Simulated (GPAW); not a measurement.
## BN (Qingsongite): what the settings do to the optical spectrum

Aim: to see which settings the spectrum of BN (Qingsongite) depends on, and what each costs.

Method: DFT, PBE, plane-wave PAW (GPAW data sets), scalar-relativistic, RPA, optical limit, in GPAW 26.7.0.

## 1. Set-up

Symmetry: F-43m, No. 216, cubic system. Conventional cell: a = 3.615 Å, b = 3.615 Å, c = 3.615 Å, α = 90.00°, β = 90.00°, γ = 90.00°. Nearest to N lie 4 B at 1.57 Å. Nearest to B lie 4 N at 1.57 Å. Farther neighbours and most contacts between anions are not listed.

As a file:

```cif
data_structure
_symmetry_space_group_name_H-M 'F-43m'
_symmetry_Int_Tables_number 216
_cell_length_a 3.6150
_cell_length_b 3.6150
_cell_length_c 3.6150
_cell_angle_alpha 90.000
_cell_angle_beta 90.000
_cell_angle_gamma 90.000
_cell_volume 47.24
loop_
_atom_site_label
_atom_site_type_symbol
_atom_site_symmetry_multiplicity
_atom_site_Wyckoff_symbol
_atom_site_fract_x
_atom_site_fract_y
_atom_site_fract_z
_atom_site_occupancy
N1 N 4 c 0.25000 0.25000 0.25000 1
B1 B 4 a 0.00000 0.00000 0.00000 1
```

## 2. Spectrum

The spectrum is a sum over vertical transitions between filled and empty bands at the fixed density, so many empty bands are needed.

The input, df.py:

```python
from gpaw.response.df import DielectricFunction

df = DielectricFunction('full.gpw', frequencies={'type': 'nonlinear', 'domega0': 0.03, 'omega2': 8},
                        ecut=50,
                        eta=0.15,
                        nbands=13,
                        eshift=0.4,
                        txt='df.txt')
for direction in ['x']:
    df.get_dielectric_function(xc='RPA', direction=direction, filename=f'df_{direction}.csv')
```

Command:

```bash
$ OMP_NUM_THREADS=1 python df.py
```

The log of the run:

```text
Using integrator: PointIntegrator
NonLinearFrequencyDescriptor(from 0.000 to 63.696 eV, 495 points)
Nonperiodic BCs:  [False False False]
Using integrator: PointIntegrator
NonLinearFrequencyDescriptor(from 0.000 to 63.696 eV, 495 points)
Nonperiodic BCs:  [False False False]

Calculating chi0 body with:
    Ground state adapter containing:
    Number of spins: 1
    Number of kpoints: 4096
    Number of irreducible kpoints: 145
    Number of completely occupied states: 4
    Number of partially occupied states: 4

    Linear response parametrization:
    q_c: [0.0, 0.0, 0.0]
[...]
Calculating chi0 optical extensions with:
    Ground state adapter containing:
    Number of spins: 1
    Number of kpoints: 4096
    Number of irreducible kpoints: 145
    Number of completely occupied states: 4
    Number of partially occupied states: 4

    Linear response parametrization:
    Number of frequency points: 495
    Planewave cutoff: 50.0
    Number of bands: 13
    Number of planewaves: 15
    Broadening (eta): 0.15
Integrating chi0 head and wings.

Symmetries of q_c:
    Direct symmetries (Uq -> q): 24
    Indirect symmetries (TUq -> q): 24
In total 48 allowed symmetries.

145 groups of equivalent kpoints. 96.4599609375% reduction.

Integral kind: spectral function wings
```

Wall time 2.8 s (1 thread of Intel Xeon Platinum 8488C (Sapphire Rapids), shared host); peak memory 0.2 GiB.

Read-outs, printed or worked out from the files:

- electronic dielectric constant ε∞, mean over x, y and z (by symmetry where fewer were run): 4.420
- main peak of Im epsilon, first axis: 12.31 eV

Values under the direct gap are tails of Lorentzian lines. The Im ε, E ∥ x by photon energy; read off at these points:

photon energy (eV), Im ε, E ∥ x and a bar:
```
     0.00        0.0 
     0.50        0.0 
     1.00        0.0 
     1.50        0.0 
     2.00        0.0 
     2.50        0.0 
     3.00        0.0 
     3.50        0.0 
     4.00        0.0 
     4.50        0.0 
     5.00        0.0 
     5.50        0.1 
     6.00        0.1 
     6.50        0.1 
     7.00        0.1 
     7.50        0.1 
     8.00        0.2 
     8.50        0.3 #
     9.00        0.6 #
     9.50        2.4 #####
    10.00        5.3 ###########
    10.50        7.3 ###############
    11.00        8.1 #################
    11.50        9.6 ####################
    12.00       12.0 #########################
    12.34       14.4 ##############################
    12.50       13.6 ############################
    13.00       10.7 ######################
    13.50        7.8 ################
```

The Im ε, E ∥ x has its highest peak at 12.3 eV. 

## 3. Scissors of 0.8 eV

The gap is opened by hand; the transitions move up and the static response falls.

df.py, as its differences from that of step 2:

```diff
@@ -6,3 +6,3 @@
                         nbands=13,
-                        eshift=0.4,
+                        eshift=0.8,
                         txt='df.txt')
```

Command:

```bash
$ OMP_NUM_THREADS=1 python df.py
```

The log of the run:

```text
Using integrator: PointIntegrator
NonLinearFrequencyDescriptor(from 0.000 to 63.696 eV, 495 points)
Nonperiodic BCs:  [False False False]
Using integrator: PointIntegrator
NonLinearFrequencyDescriptor(from 0.000 to 63.696 eV, 495 points)
Nonperiodic BCs:  [False False False]

Calculating chi0 body with:
    Ground state adapter containing:
    Number of spins: 1
    Number of kpoints: 4096
    Number of irreducible kpoints: 145
    Number of completely occupied states: 4
    Number of partially occupied states: 4

    Linear response parametrization:
    q_c: [0.0, 0.0, 0.0]
[...]
Calculating chi0 optical extensions with:
    Ground state adapter containing:
    Number of spins: 1
    Number of kpoints: 4096
    Number of irreducible kpoints: 145
    Number of completely occupied states: 4
    Number of partially occupied states: 4

    Linear response parametrization:
    Number of frequency points: 495
    Planewave cutoff: 50.0
    Number of bands: 13
    Number of planewaves: 15
    Broadening (eta): 0.15
Integrating chi0 head and wings.

Symmetries of q_c:
    Direct symmetries (Uq -> q): 24
    Indirect symmetries (TUq -> q): 24
In total 48 allowed symmetries.

145 groups of equivalent kpoints. 96.4599609375% reduction.

Integral kind: spectral function wings
```

It took 2.8 s on 1 thread; peak memory 0.2 GiB.

Numbers from this step:

```
electronic dielectric constant ε∞, mean over x, y and z (by symmetry where fewer were run) : 4.322
main peak of Im epsilon, first axis                                                        : 12.71 eV
```

The runs together. Table of Im ε by photon energy; read off at these points:

```
photon energy (eV)  base run  scissors of 0.8 eV
              0.00         0                   0
              0.50   0.00306             0.00278
              1.00   0.00619             0.00562
              1.50   0.00945             0.00857
              2.00    0.0129              0.0117
              2.50    0.0167              0.0151
              3.00    0.0208              0.0188
              3.50    0.0256              0.0229
              4.00    0.0310              0.0276
              4.50    0.0374              0.0332
              5.00    0.0451              0.0397
              5.50    0.0547              0.0477
              6.00    0.0668              0.0576
              6.50    0.0829              0.0704
              7.00     0.105              0.0874
              7.50     0.138               0.111
              8.00     0.191               0.147
              8.50     0.294               0.206
              9.00     0.636               0.329
              9.50      2.41               0.841
             10.00      5.29                2.67
             10.50      7.32                5.58
             11.00      8.10                7.46
             11.50      9.56                8.48
             12.00      12.0                10.6
             12.34      14.4                11.4
             12.50      13.6                13.1
             12.75      13.2                14.4
             13.00      10.7                13.4
             13.50      7.79                9.94
```

ε∞ goes from 4.42 to 4.32 and the main peak goes from 12.3 to 12.7 eV, at about the same cost.

## 4. Scissors of 1.2 eV

A scissors shift moves all empty bands up rigidly, as a cheap stand-in for the quasiparticle correction.

df.py, as its differences from that of step 3:

```diff
@@ -6,3 +6,3 @@
                         nbands=13,
-                        eshift=0.8,
+                        eshift=1.2,
                         txt='df.txt')
```

Command:

```bash
$ OMP_NUM_THREADS=1 python df.py
```

The log of the run:

```text
Using integrator: PointIntegrator
NonLinearFrequencyDescriptor(from 0.000 to 63.696 eV, 495 points)
Nonperiodic BCs:  [False False False]
Using integrator: PointIntegrator
NonLinearFrequencyDescriptor(from 0.000 to 63.696 eV, 495 points)
Nonperiodic BCs:  [False False False]

Calculating chi0 body with:
    Ground state adapter containing:
    Number of spins: 1
    Number of kpoints: 4096
    Number of irreducible kpoints: 145
    Number of completely occupied states: 4
    Number of partially occupied states: 4

    Linear response parametrization:
    q_c: [0.0, 0.0, 0.0]
[...]
Calculating chi0 optical extensions with:
    Ground state adapter containing:
    Number of spins: 1
    Number of kpoints: 4096
    Number of irreducible kpoints: 145
    Number of completely occupied states: 4
    Number of partially occupied states: 4

    Linear response parametrization:
    Number of frequency points: 495
    Planewave cutoff: 50.0
    Number of bands: 13
    Number of planewaves: 15
    Broadening (eta): 0.15
Integrating chi0 head and wings.

Symmetries of q_c:
    Direct symmetries (Uq -> q): 24
    Indirect symmetries (TUq -> q): 24
In total 48 allowed symmetries.

145 groups of equivalent kpoints. 96.4599609375% reduction.

Integral kind: spectral function wings
```

Wall time 2.9 s (1 thread); peak memory 0.2 GiB.

This step gave:

| Item | Value |
| --- | --- |
| electronic dielectric constant ε∞, mean over x, y and z (by symmetry where fewer were run) | 4.229 |
| main peak of Im epsilon, first axis | 13.11 eV |

The Im ε has structure finer than the step of the table below, so its rows give means over 0.5 eV, whole bins alone (the curve runs from 0 to 14.0 eV). Peaks (eV: height): base run 12.34: 14.4; scissors of 1.2 eV 13.08: 14.5.

The runs together. Im ε against photon energy; means over each step:

```
photon energy (eV)  base run  scissors of 1.2 eV
               0.5   0.00307             0.00254
               1.0   0.00620             0.00512
               1.5   0.00946             0.00780
               2.0    0.0129              0.0106
               2.5    0.0167              0.0137
               3.0    0.0209              0.0170
               3.5    0.0256              0.0207
               4.0    0.0310              0.0248
               4.5    0.0374              0.0296
               5.0    0.0452              0.0353
               5.5    0.0548              0.0420
               6.0    0.0670              0.0503
               6.5    0.0831              0.0607
               7.0     0.106              0.0742
               7.5     0.139              0.0924
               8.0     0.193               0.118
               8.5     0.301               0.158
               9.0     0.721               0.227
               9.5      2.33               0.389
              10.0      4.89                1.25
              10.5      7.09                3.19
              11.0      8.04                5.95
              11.5      9.68                7.49
              12.0      12.3                8.45
              12.5      13.8                10.7
              13.0      10.9                13.5
              13.5      7.90                12.9
```

ε∞ goes from 4.42 to 4.23, at about the same cost.

## 5. Scissors of 1.6 eV

df.py, as its differences from that of step 4:

```diff
@@ -6,3 +6,3 @@
                         nbands=13,
-                        eshift=1.2,
+                        eshift=1.6,
                         txt='df.txt')
```

Command:

```bash
$ OMP_NUM_THREADS=1 python df.py
```

The log of the run:

```text
Using integrator: PointIntegrator
NonLinearFrequencyDescriptor(from 0.000 to 63.696 eV, 495 points)
Nonperiodic BCs:  [False False False]
Using integrator: PointIntegrator
NonLinearFrequencyDescriptor(from 0.000 to 63.696 eV, 495 points)
Nonperiodic BCs:  [False False False]

Calculating chi0 body with:
    Ground state adapter containing:
    Number of spins: 1
    Number of kpoints: 4096
    Number of irreducible kpoints: 145
    Number of completely occupied states: 4
    Number of partially occupied states: 4

    Linear response parametrization:
    q_c: [0.0, 0.0, 0.0]
[...]
Calculating chi0 optical extensions with:
    Ground state adapter containing:
    Number of spins: 1
    Number of kpoints: 4096
    Number of irreducible kpoints: 145
    Number of completely occupied states: 4
    Number of partially occupied states: 4

    Linear response parametrization:
    Number of frequency points: 495
    Planewave cutoff: 50.0
    Number of bands: 13
    Number of planewaves: 15
    Broadening (eta): 0.15
Integrating chi0 head and wings.

Symmetries of q_c:
    Direct symmetries (Uq -> q): 24
    Indirect symmetries (TUq -> q): 24
In total 48 allowed symmetries.

145 groups of equivalent kpoints. 96.4599609375% reduction.

Integral kind: spectral function wings
```

Wall time 3 s (1 thread); peak memory 0.19 GiB.

This step gave:

```
electronic dielectric constant ε∞, mean over x, y and z (by symmetry where fewer were run) : 4.142
```

The runs together. Table of Im ε by photon energy; read off at these points:

```
photon energy (eV)  base run  scissors of 1.6 eV
              0.00         0                   0
              0.50   0.00306             0.00232
              1.00   0.00619             0.00467
              1.50   0.00945             0.00711
              2.00    0.0129             0.00967
              2.50    0.0167              0.0124
              3.00    0.0208              0.0154
              3.50    0.0256              0.0187
              4.00    0.0310              0.0223
              4.50    0.0374              0.0265
              5.00    0.0451              0.0314
              5.50    0.0547              0.0372
              6.00    0.0668              0.0441
              6.50    0.0829              0.0527
              7.00     0.105              0.0636
              7.50     0.138              0.0777
              8.00     0.191              0.0970
              8.50     0.294               0.125
              9.00     0.636               0.168
              9.50      2.41               0.244
             10.00      5.29               0.432
             10.50      7.32                1.56
             11.00      8.10                3.48
             11.50      9.56                6.26
             12.00      12.0                7.49
             12.34      14.4                8.53
             12.50      13.6                8.41
             13.00      10.7                11.0
             13.50      7.79                14.5
```

ε∞ goes from 4.42 to 4.14, at about the same cost.

## 6. Scissors of 2 eV

df.py, as its differences from that of step 5:

```diff
@@ -6,3 +6,3 @@
                         nbands=13,
-                        eshift=1.6,
+                        eshift=2.0,
                         txt='df.txt')
```

Command:

```bash
$ OMP_NUM_THREADS=1 python df.py
```

The log of the run:

```text
Using integrator: PointIntegrator
NonLinearFrequencyDescriptor(from 0.000 to 63.696 eV, 495 points)
Nonperiodic BCs:  [False False False]
Using integrator: PointIntegrator
NonLinearFrequencyDescriptor(from 0.000 to 63.696 eV, 495 points)
Nonperiodic BCs:  [False False False]

Calculating chi0 body with:
    Ground state adapter containing:
    Number of spins: 1
    Number of kpoints: 4096
    Number of irreducible kpoints: 145
    Number of completely occupied states: 4
    Number of partially occupied states: 4

    Linear response parametrization:
    q_c: [0.0, 0.0, 0.0]
[...]
Calculating chi0 optical extensions with:
    Ground state adapter containing:
    Number of spins: 1
    Number of kpoints: 4096
    Number of irreducible kpoints: 145
    Number of completely occupied states: 4
    Number of partially occupied states: 4

    Linear response parametrization:
    Number of frequency points: 495
    Planewave cutoff: 50.0
    Number of bands: 13
    Number of planewaves: 15
    Broadening (eta): 0.15
Integrating chi0 head and wings.

Symmetries of q_c:
    Direct symmetries (Uq -> q): 24
    Indirect symmetries (TUq -> q): 24
In total 48 allowed symmetries.

145 groups of equivalent kpoints. 96.4599609375% reduction.

Integral kind: spectral function wings
```

Run time: 2.9 s. Hardware: 1 thread; peak memory 0.2 GiB.

Read-outs, printed or worked out from the files:

```
electronic dielectric constant ε∞, mean over x, y and z (by symmetry where fewer were run) : 4.060
```

The runs together. Table of Im ε by photon energy; read off at these points:

```
photon energy (eV)  base run  scissors of 2 eV
              0.00         0                 0
              0.50   0.00306           0.00212
              1.00   0.00619           0.00428
              1.50   0.00945           0.00651
              2.00    0.0129           0.00884
              2.50    0.0167            0.0113
              3.00    0.0208            0.0140
              3.50    0.0256            0.0169
              4.00    0.0310            0.0202
              4.50    0.0374            0.0239
              5.00    0.0451            0.0282
              5.50    0.0547            0.0332
              6.00    0.0668            0.0391
              6.50    0.0829            0.0463
              7.00     0.105            0.0552
              7.50     0.138            0.0666
              8.00     0.191            0.0816
              8.50     0.294             0.102
              9.00     0.636             0.132
              9.50      2.41             0.180
             10.00      5.29             0.268
             10.50      7.32             0.514
             11.00      8.10              2.03
             11.50      9.56              4.37
             12.00      12.0              6.94
             12.34      14.4              7.47
             12.50      13.6              7.67
             13.00      10.7              8.80
             13.50      7.79              11.2
```

ε∞ goes from 4.42 to 4.06, at about the same cost.

## 7. Runs side by side

Times are for 1 thread of Intel Xeon Platinum 8488C (Sapphire Rapids), shared host. Results by setting:

```
no.                 run  electronic dielectric constant ε∞, mean over x, y and z (by symmetry where fewer were run)   time  memory (GiB)
  1            scissors                                                                                       4.420  2.8 s           0.2
  2  scissors of 0.8 eV                                                                                       4.322  2.8 s           0.2
  3  scissors of 1.2 eV                                                                                       4.229  2.9 s           0.2
  4  scissors of 1.6 eV                                                                                       4.142    3 s          0.19
  5    scissors of 2 eV                                                                                       4.060  2.9 s           0.2
```

## 8. What came out

| Quantity | Value |
| --- | --- |
| electronic dielectric constant ε∞, mean over x, y and z (by symmetry where fewer were run) (RPA) | 4.42 |
| main peak of Im epsilon, first axis | 12.3 eV |

In words: ε∞ moves most in “scissors of 2 eV” (-8 %), “scissors of 1.6 eV” (-6 %) and “scissors of 1.2 eV” (-4 %). Local fields change the static value along x from 4.59 to 4.42 (-4 %). Across the runs of step 7 the electronic dielectric constant ε∞, mean over x, y and z (by symmetry where fewer were run) runs from 4.06 (scissors of 2 eV) to 4.42 (scissors). Excitons and phonon-assisted transitions are missing. The sum runs over mesh points, so small or evenly spaced maxima can still be ripples of the mesh.

[Machine, clock and banner lines and Python warnings are left out of the logs.]

[Logs are printed without paths, hosts, clocks, repeated set-up lines and the standing remarks that a program may print on its own settings, such as how far it seeks lower states.]

[Hosts, paths, dates, database ids (printed as entryN), source tags and the programs' standing remarks are cut or masked in the printed files.]
